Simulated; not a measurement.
Records of electronic-structure calculations.

```cif
data_erbi
_symmetry_space_group_name_H-M 'Fm-3m'
_symmetry_Int_Tables_number 225
_cell_length_a 6.1829
_cell_length_b 6.1829
_cell_length_c 6.1829
_cell_angle_alpha 90.000
_cell_angle_beta 90.000
_cell_angle_gamma 90.000
_cell_volume 236.36
loop_
_atom_site_label
_atom_site_type_symbol
_atom_site_symmetry_multiplicity
_atom_site_Wyckoff_symbol
_atom_site_fract_x
_atom_site_fract_y
_atom_site_fract_z
_atom_site_occupancy
Er1 Er 4 b 0.50000 0.00000 0.00000 1
Bi1 Bi 4 a 0.00000 0.00000 0.00000 1
_calc_subject 'ErBi (Fm-3m): phonon-mediated transition temperature'
_calc_method 'DFT PBEsol, scalar-relativistic, plane waves, PAW, the trivalent lanthanide norm-conserving with 4f in the core'
_calc_program 'unnamed code'
_calc_settings_of_one_run 'cutoff 761.919 eV, 12×12×12 k-mesh, Methfessel-Paxton occupations, smearing width 0.2 eV, 16×16×16 scattering mesh, 4×4×4 q-mesh'
_calc_cost '8 runs, 31 min in all on 4 threads of Arm Neoverse V1, shared host (the runs of this entry)'
_calc_notes 'The files freeze the 4f shell of Er into the core, so its moment is left out. The program’s warnings: mixed PAW set and pseudo functional mismatch. The resistivity is not converged: the component that moves most changes by 34 % between the two finest meshes at 300 K. No spin–orbit coupling, which matters for Bi. The run’s transport test calls it not converged in the mesh; ρ(300 K) moves by 34 % in the component that moves most. μ* is a typed number, phonons are harmonic, and spin fluctuations are left out; with λ this near or under μ*(1 + 0.62 λ), the formulas give Tc only to its order of magnitude, or none.'
_calc_meshes 'q 4×4×4, k 12×12×12, scattering 16×16×16'
_calc_coupling_constant_lambda '0.126'
_calc_log_mean_phonon_energy_omega_log '10.6 meV'
```

[Logs are printed without paths, hosts, clocks, repeated set-up lines and the standing remarks that a program may print on its own settings, such as how far it seeks lower states.]

[Hosts, paths, dates, database ids (printed as entryN), source tags and the programs' standing remarks are cut or masked in the printed files.]
